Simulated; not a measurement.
# GdAgGe: Hubbard U from linear response

Aim: a Hubbard U for Gd in GdAgGe from linear response.

Main program and level: unnamed code; functionals named at each step; plane waves, collinear spin, no spin–orbit coupling.

Report form: the programs' logs are mostly left out.

## (1) The starting structure

It takes space group P-62m (No. 189, hexagonal). The conventional cell has a = 7.165 Å, b = 7.165 Å, c = 4.234 Å, α = 90.00°, β = 90.00°, γ = 120.00°. Nearest to Gd lie 5 Ge at 2.99 to 3.02 Å and 2 Ag at 3.20 Å. Nearest to Ag lie 4 Ge at 2.74 to 2.77 Å and 2 Ag at 3.09 Å and 2 Gd at 3.20 Å. Nearest to Ge lie 3 Ag at 2.74 Å and 6 Gd at 3.02 Å. Ge has 6 Ag at 2.77 Å and 3 Gd at 2.99 Å nearest. Farther neighbours are not listed.

## (2) The reference order

The response depends on the magnetic state, so a state is chosen first, with a typed U.

2 starts were run under PBE with U = 6.12 eV on Gd f; the lowest per atom is taken, and its run is shown. Energies are taken at zero occupation width.

The input, input.yaml:

```yaml
crystal:
  lattice:
    - [7.1654, 0.0, 0.0]
    - [-3.5827, 6.205418428, 0.0]
    - [0.0, 0.0, 4.2341]
  atoms:
    - { symbol: Gd, position: [0.41674, 0.0, 0.0], spin: 7.0 }
    - { symbol: Gd, position: [0.58326, 0.58326, 0.0], spin: 7.0 }
    - { symbol: Gd, position: [0.0, 0.41674, 0.0], spin: -7.0 }
    - { symbol: Ag, position: [0.75131, 0.0, 0.5] }
    - { symbol: Ag, position: [0.24869, 0.24869, 0.5] }
    - { symbol: Ag, position: [0.0, 0.75131, 0.5] }
    - { symbol: Ge, position: [0.666666667, 0.333333333, 0.5] }
    - { symbol: Ge, position: [0.333333333, 0.666666667, 0.5] }
    - { symbol: Ge, position: [0.0, 0.0, 0.0] }
magnetization:
  spin_polarized: true
kpoints:
  mp_grid: { grid: [6, 6, 9] }
hamiltonian:
  xc: pbe
  hubbard: { sites: [{ species: Gd, l: f, u_eff: 6.12 }] }
scf:
  occupations: { method: fermi_dirac, width: 0.1 }
output:
  eigenvalues: true
  write_density: true
  write_potential: true
  elf: true
  volumetric_format: npy
```

The run is started by

```
$ dft run input.yaml --threads 4 --pin off --max-ram 9216MiB --backend cpu --events-out ev --progress --plain --runs-dir out
```

Run time: 4.1 min. Hardware: 4 threads of Arm Neoverse V1, shared host; peak memory 2.5 GiB.

| start | atoms | final state | energy (meV an atom) |
| --- | --- | --- | --- |
| parallel +++ | 9 | ferromagnetic | 3.6 |
| uncompensated ++− | 9 | ferrimagnetic | 0.0 |

Spin moment in the sphere by atom:

| atom | spin moment in the sphere (μB) |
| --- | --- |
| Gd1 | 7.09 |
| Gd2 | 7.09 |
| Gd3 | -7.12 |
| Ag4 | -0.01 |
| Ag5 | -0.01 |
| Ag6 | -0.01 |
| Ge7 | -0.02 |
| Ge8 | -0.02 |
| Ge9 | -0.01 |

Spin density of the uncompensated ++− start:

Spin density in the ac plane at fractional y = 0.000, with atoms of Gd and Ag and Ge within 0.2 Å of it.

Values in units of 1e0 e/Å³, 6 rows by 16 columns, each cell a mean:
```
0.0 0.0 0.0 0.0 0.1 1.0 5.0 4.2 0.5 0.0 0.0 0.0 0.0 0.0 0.0 0.0
0.0 0.0 0.0 0.0 0.0 0.0 0.1 0.1 0.0 0.0 0.0 0.0 0.0 0.0 0.0 0.0
0.0 0.0 0.0 0.0 0.0 0.0 0.0 0.0 0.0 0.0 0.0 0.0 0.0 0.0 0.0 0.0
0.0 0.0 0.0 0.0 0.0 0.0 0.0 0.0 0.0 0.0 0.0 0.0 0.0 0.0 0.0 0.0
0.0 0.0 0.0 0.0 0.0 0.1 0.3 0.3 0.0 0.0 0.0 0.0 0.0 0.0 0.0 0.0
0.0 0.0 0.0 0.0 0.1 1.7 8.1 6.8 0.8 0.0 0.0 0.0 0.0 0.0 0.0 0.0
```
Columns run along a (7.2 Å), rows up along c (4.2 Å). Atoms in or near the plane, at fractional coordinates: Gd at (0.42, 0.00), Ag at (0.75, 0.50), Ge at (0.00, 0.00).

## (3) PBE

A run without U, to see what the plain functional makes of this start.

The input, input.yaml:

```yaml
crystal:
  lattice:
    - [7.1654, 0.0, 0.0]
    - [-3.5827, 6.205418428, 0.0]
    - [0.0, 0.0, 4.2341]
  atoms:
    - { symbol: Gd, position: [0.41674, 0.0, 0.0], spin: 7.8 }
    - { symbol: Gd, position: [0.58326, 0.58326, 0.0], spin: 7.8 }
    - { symbol: Gd, position: [0.0, 0.41674, 0.0], spin: -7.8 }
    - { symbol: Ag, position: [0.75131, 0.0, 0.5] }
    - { symbol: Ag, position: [0.24869, 0.24869, 0.5] }
    - { symbol: Ag, position: [0.0, 0.75131, 0.5] }
    - { symbol: Ge, position: [0.666666667, 0.333333333, 0.5] }
    - { symbol: Ge, position: [0.333333333, 0.666666667, 0.5] }
    - { symbol: Ge, position: [0.0, 0.0, 0.0] }
magnetization:
  spin_polarized: true
kpoints:
  mp_grid: { grid: [7, 7, 10] }
hamiltonian:
  xc: pbe
scf:
  occupations: { method: fermi_dirac, width: 0.1 }
output:
  eigenvalues: true
```

It took 3.2 min on 4 threads; peak memory 2.6 GiB.

Read from the output:

```yaml
net_moment: 7.022 μB
final_state: ferrimagnetic
largest_moment: 6.979 μB
```

## (4) PBE, one cell

The cheapest recipe shifts the site in the one cell.

input.yaml, as its differences from that of step 3:

```diff
@@ -18,5 +18,6 @@
 kpoints:
-  mp_grid: { grid: [7, 7, 10] }
+  mp_grid: { grid: [5, 5, 7] }
 hamiltonian:
   xc: pbe
+  hubbard: { sites: [{ species: Gd, l: f, u_eff: linear-response }] }
 scf:
```

Wall time 11 min (4 threads); peak memory 2.3 GiB.

Site by site:

| site | electrons | χ₀ (1/eV) | χ (1/eV) | U (eV) |
| --- | --- | --- | --- | --- |
| Gd1 and 1 alike | 7.117 | -0.2191 | -0.1015 | 5.27 |
| Gd3 | 7.115 | -0.2219 | -0.1024 | 5.25 |

For Gd1 the on-site elements alone give 1/χ₀ − 1/χ = 5.29 eV, the inverses of the full matrices 5.25 eV, and the program reports 5.27 eV, after an interpolation towards a dense mesh that it makes on unshifted meshes and on single cells of several shells. The state, moments and gap printed next belong to the closing SCF at this U.

Numbers from this step:

```
net moment     : 7.07 μB
final state    : ferrimagnetic
largest moment : 7.11 μB
```

U on Gd is 5.26 eV, as a mean over unlike sites. All images of the site are shifted together here, so the value is not converged.

## (5) PBE, q-mesh 1×1×2

A mesh of wavevectors stands for a supercell in which the shifted site is farther from its images.

input.yaml, as its differences from that of step 4:

```diff
@@ -18,6 +18,8 @@
 kpoints:
-  mp_grid: { grid: [5, 5, 7] }
+  mp_grid: { grid: [5, 5, 8] }
 hamiltonian:
   xc: pbe
-  hubbard: { sites: [{ species: Gd, l: f, u_eff: linear-response }] }
+  hubbard:
+    sites: [{ species: Gd, l: f, u_eff: linear-response }]
+    lr: { qmesh: [1, 1, 2] }
 scf:
```

Elapsed: 19 min, on 4 threads; peak memory 4.8 GiB.

The run was stopped unfinished when the time set aside for it ran out, so what it printed is not taken as a result.

## (6) PBE, one cell

This input is changed on purpose, to see how the response run answers a poor choice.

input.yaml, as its differences from that of step 5:

```diff
@@ -18,3 +18,3 @@
 kpoints:
-  mp_grid: { grid: [5, 5, 8] }
+  mp_grid: { grid: [6, 6, 9] }
 hamiltonian:
@@ -23,5 +23,6 @@
     sites: [{ species: Gd, l: f, u_eff: linear-response }]
-    lr: { qmesh: [1, 1, 2] }
+    lr: { d_alpha: 0.0001, dr2_threshold: 1.0e-06 }
 scf:
   occupations: { method: fermi_dirac, width: 0.1 }
+  max_iter: 100
 output:
```

It took 12 min on 4 threads; peak memory 3.7 GiB; 46 min of CPU time.

The cycle converged. A setting was moved off its sound value on purpose, so this run is a test.

The fault put into the input: a tiny perturbation under a loose threshold.

It printed U = 6.04 eV for Gd.

## (7) PBE, shifted q-mesh 1×1×2

A mesh of wavevectors stands for a supercell in which the shifted site is farther from its images; shifted off q = 0, it leaves out the wavevector at which all images move together.

input.yaml, as its differences from that of step 6:

```diff
@@ -18,3 +18,3 @@
 kpoints:
-  mp_grid: { grid: [6, 6, 9] }
+  mp_grid: { grid: [6, 6, 8] }
 hamiltonian:
@@ -23,6 +23,5 @@
     sites: [{ species: Gd, l: f, u_eff: linear-response }]
-    lr: { d_alpha: 0.0001, dr2_threshold: 1.0e-06 }
+    lr: { qmesh: [1, 1, 2], qmesh_shift: [0.5, 0.5, 0.5] }
 scf:
   occupations: { method: fermi_dirac, width: 0.1 }
-  max_iter: 100
 output:
```

The job ended after 10 min (4 threads; peak memory 8 GiB).

The run was stopped unfinished when the time set aside for it ran out, so what it printed is not taken as a result.

## (8) Comparison

3 further runs (PBE, one cell, self-consistent, PBE, q-mesh 1×1×2, all-electron-atomic projectors and PBE, q-mesh 1×1×2, ortho-atomic projectors) did not converge, ran out of time or were refused, and are not shown.

| run | k-mesh | state of the response | U(Gd) (eV) | largest moment at that U (μB) | CPU time |
| --- | --- | --- | --- | --- | --- |
| PBE | 7×7×10 | - | 0 | 6.98 | 13 min |
| PBE, one cell | 5×5×7 | chosen order | 5.26 | 7.11 | 43 min |

## (9) Summary of results

* U(Gd): 5.26 eV

In words: Linear response puts U for Gd in GdAgGe at 5.3 eV (PBE, one cell); no second recipe is at hand, so this account does not test its convergence. On one cell a shifted site acts on its own images, and only a mesh of wavevectors or a supercell can show how far that value is converged. Where the cell holds unlike sites of an element, U is their mean. The magnetic states on which the responses were measured: chosen order; 2 starts finished among the 2 run to choose the order.

[Logs and program files are shortened in this print: banners, set-up blocks, solver, clock and traceback lines can be left out without a mark of their own.]

[Logs are printed without paths, hosts, clocks, repeated set-up lines and the standing remarks that a program may print on its own settings, such as how far it seeks lower states.]

[Hosts, paths, dates, database ids (printed as entryN), source tags and the programs' standing remarks are cut or masked in the printed files.]

[Where a cell is said to come from a database of computed structures, the database is the Materials Project.]
